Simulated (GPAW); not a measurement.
# Bulk plasmon energy and dispersion of LiF from valence-electron density and dielectric constant

An electron crossing a LiF film loses energy to the collective motion of the valence electrons. Anyone assigning peaks in the loss spectrum needs to know where this bulk plasmon should lie, and how far it moves when the spectrometer accepts scattered electrons of finite momentum transfer. The estimate below needs only an electron density and a dielectric constant. The first attempt contains an error, which a check exposes and which is corrected before the calculation goes on.

## From free to bound electrons

Displace a gas of $n$ free electrons per volume by $x$. The surface charge left behind produces a field $nex/\varepsilon_0$, which pulls each electron back, so the gas oscillates with $\omega_p^2=ne^2/(\varepsilon_0m_0)$. The corresponding dielectric function is

$$\varepsilon(\omega)=1-\frac{\omega_p^2}{\omega^2}.$$

The loss function $L=-\operatorname{Im}(1/\varepsilon)$ peaks where $\varepsilon=0$, here at $\omega_p$.

In an insulator the electrons are bound. The Penn approximation gives them all a single resonance energy $E_P$:

$$\varepsilon(E)=1+\frac{(\hbar\omega_p)^2}{E_P^2-E^2}.$$

The zero moves to $E_{pl}^2=(\hbar\omega_p)^2+E_P^2$, and the limit $E\to0$ fixes $E_P=\hbar\omega_p/\sqrt{\varepsilon_\infty-1}$. The constant required is the electronic one, $\varepsilon_\infty$, because the ions of this polar crystal cannot follow at plasmon frequencies.

The cell volume comes from diffraction, and $\varepsilon_\infty$ is a computed value. The starting structure for the runs came from the Crystallography Open Database. The electron count leaves out the tightly bound Li 1s shell.

| quantity | symbol | value | unit | origin |
| --- | --- | --- | --- | --- |
| volume of the cell | $V$ | 16.34 | Å³ | from the cell |
| valence electrons in the cell: 1 F × 7 + 1 Li × 1 | $N$ | 8 | – | counted from the periodic table |
| origin of the cell | $\text{cell}$ | measured (diffraction) | – | structure |
| k-point mesh of the calculation | $\mathbf{k}$ | 15×15×15 | – | setting of the run |
| cutoff for local fields | $E_{LF}$ | 50 | eV | setting of the run |
| broadening | $\eta$ | 0.15 | eV | setting of the run |
| smallest momentum transfer computed | $q_1$ | 0.1801 | 1/Å | set by the mesh and the cell |
| static electronic dielectric constant along q, RPA with local fields | $\varepsilon_\infty$ | 1.928 | – | computed [1] |
| highest computed band above the Fermi level | $E_{top}$ | 36.5 | eV | computed [2] |
| width of the computed loss peak at six tenths of its height | $w$ | 1.6 | eV | computed [2] |

[1] Computed: GPAW 26.7.0, DFT, PBE, plane-wave PAW (GPAW data sets), scalar-relativistic, linear-response TDDFT, optical limit.

[2] Computed: GPAW 26.7.0, DFT, PBE, plane-wave PAW (GPAW data sets), scalar-relativistic, linear-response TDDFT, finite momentum transfer.

Constants: $\hbar^2/2m_0$ = 3.81 eV Å²; $e^2/4\pi\varepsilon_0$ = 14.4 eV Å; $a_B$ = 0.52918 Å.

## First attempt

The valence-electron density is

$$n=\frac{N}{V}=\frac{8}{16.34\ \text{Å}^3}=0.4896\ \text{Å}^{-3}.$$

With the Coulomb constant for the charge factor and $\hbar^2/m_0=2(\hbar^2/2m_0)$, the plasma energy is

$$\hbar\omega_p=\sqrt{2\times0.4896\times14.4\times3.81}\ \text{eV}=7.330\ \text{eV}.$$

The dispersion will require the Fermi energy, which also offers a check:

$$k_F=(3\pi^2n)^{1/3}=(3\pi^2\times0.4896)^{1/3}\ \text{Å}^{-1}=2.438\ \text{Å}^{-1},$$

$$E_F=\frac{\hbar^2k_F^2}{2m_0}=3.81\times2.438^2\ \text{eV}=22.65\ \text{eV}.$$

The density parameter is

$$r_s=\frac{(3/4\pi n)^{1/3}}{a_B}=\frac{0.4876^{1/3}}{0.52918}=1.49.$$

With electrons spaced by about a Bohr radius, Coulomb and kinetic energies are comparable, and the plasma energy should be of the order of $E_F$. The value found is less than half of $E_F$.

## The lost factor

The units are sound, so a pure number must be missing. The restoring force contains $e^2/\varepsilon_0$, but the constant inserted was $e^2/4\pi\varepsilon_0$. That constant plays the part of $e^2$ in Gaussian units, where the plasma formula carries an explicit $4\pi$. The SI form of the law had been combined with the Gaussian form of the charge. Correctly,

$$(\hbar\omega_p)^2=8\pi n\,\frac{e^2}{4\pi\varepsilon_0}\,\frac{\hbar^2}{2m_0},$$

$$\hbar\omega_p=\sqrt{12.30\times14.4\times3.81}\ \text{eV}=25.98\ \text{eV}.$$

This is close to $E_F$, as it should be. The density, $k_F$, $E_F$ and $r_s$ did not depend on the faulty step.

## Binding and momentum transfer

The resonance energy and the plasmon energy at $q=0$ follow:

$$E_P=\frac{25.98}{\sqrt{1.928-1}}\ \text{eV}=26.97\ \text{eV},$$

$$E_{pl}(0)=\sqrt{25.98^2+26.97^2}\ \text{eV}=37.45\ \text{eV}.$$

For the dispersion, the Lindhard function of free electrons is expanded at small $q$. Averaging the squared velocity along $\mathbf q$ over the Fermi sphere gives $v_F^2/5$, and the zero of $\varepsilon$ becomes

$$\omega^2=\omega_p^2+\tfrac35v_F^2q^2,\qquad \hbar\omega\approx\hbar\omega_p+\alpha\frac{\hbar^2q^2}{m_0},\qquad \alpha=\frac{3E_F}{5\hbar\omega_p}.$$

$$\alpha=\frac{3\times22.65}{5\times25.98}=0.523.$$

Adding this free-electron shift to the bound-electron energy is a further approximation. At the smallest computed momentum transfer,

$$E_{pl}(q_1)=\left(37.45+3.985\times0.1801^2\right)\text{eV}=37.58\ \text{eV}.$$

The rise is only 0.13 eV. The mode can decay into single electron-hole pairs once $qv_F$ reaches $\omega_p$:

$$q_c\approx\frac{\hbar\omega_p}{\hbar^2k_F/m_0}=\frac{25.98}{2\times3.81\times2.438}\ \text{Å}^{-1}=1.40\ \text{Å}^{-1}.$$

## Against the computed loss function

The reference is the maximum of the smoothed loss function from a linear-response calculation on PBE bands, in the random-phase approximation (RPA) with local fields. It is not a measurement.

| quantity | model | reference value | unit | model less reference |
| --- | --- | --- | --- | --- |
| plasmon energy at the smallest q, against the maximum of the smoothed loss function (RPA with local fields) | 37.58 | 23.7 (a) | eV | +13.9 (+59 %) |
| free-electron value alone | 25.98 | 23.7 (a) | eV | +2.3 (+9.6 %) |

(a) Full calculation, as in [2].

The bound-electron estimate is 13.9 eV too high, far more than the 1.6 eV width of the computed peak. The dielectric constant cannot be the main cause: lowering $\varepsilon_\infty$ by 0.1 raises the estimate by roughly 1 eV, but no value of $\varepsilon_\infty$ brings it below $\hbar\omega_p$, which already exceeds the reference.

The main cause is the single resonance, as two sum rules show. The Kramers–Kronig relation for $1/\varepsilon$, taken at zero and at very high energy, gives

$$\int_0^\infty\frac{L}{E}\,dE=\frac{\pi}{2}\left(1-\frac1{\varepsilon_\infty}\right),\qquad \int_0^\infty EL\,dE=\frac{\pi}{2}(\hbar\omega_p)^2.$$

Their ratio is $(\hbar\omega_p)^2\varepsilon_\infty/(\varepsilon_\infty-1)$, which is exactly $E_{pl}(0)^2$. The estimate is therefore a root-mean-square energy of the whole valence loss spectrum, with weight $L/E$. It marks the peak only if nearly all the loss is gathered there. A main peak far below it requires a long tail above it.

The reference has its own errors. PBE makes the gap of a wide-gap ionic crystal too small, which probably puts the computed peak too low. The bands end at 36.5 eV above the Fermi level, so the tail cannot be fully represented. The missing transitions would raise $\varepsilon$ at the peak and move its zero slightly down, widening the miss.

The free-electron value misses by only 2.3 eV, but through a cancellation. Transitions below the plasmon energy push the zero of $\varepsilon$ up, while those above it, including excitations from the deep F 2s bands, push it down. The free-electron formula omits both.

For LiF, then, density and dielectric constant together do not locate the main loss peak; the fuller calculation puts it at 23.7 eV. With momentum transfer the model gives a quadratic rise, 0.13 eV at $q_1$; a comparison at one momentum transfer does not test it. Exchange and correlation beyond the RPA would reduce its coefficient.

## Where the formula holds

The bound-electron formula requires oscillator strength concentrated near one energy and weak damping. Where the strength is spread out, as here, the full $\varepsilon(q,E)$ must be used. The dispersion law needs $q\ll q_c$ and nearly free electrons; near and beyond $q_c$ single-particle excitations take over, and at large $q$ the loss approaches the recoil energy of a single electron.

Temperature enters mainly through thermal expansion: a 1 % larger volume lowers $\hbar\omega_p$ by about 0.5 %. Impurities at ordinary concentrations hardly change the valence density. In very thin films and small particles, surface modes take a growing share of the loss.

Wall times in the study that this comes from, which may hold more runs than are used here (GPAW, PBE, LiF, 2 atoms, cutoff 500 eV), all on 1 thread of Intel Xeon Platinum 8375C at 2.90GHz (Ice Lake), shared host:

| run | k-mesh | local-field cutoff | wall time |
| --- | --- | --- | --- |
| SCF | 10×10×10 | – | 3.9 s |
| states at fixed density | 15×15×15 | – | 11 s |
| dielectric function | 15×15×15 | 50 eV | 3.5 s |
| loss spectrum | 15×15×15 | 50 eV | 21 s |

Each time is that of one step. Some steps read the files of earlier runs, which need not all be listed here.
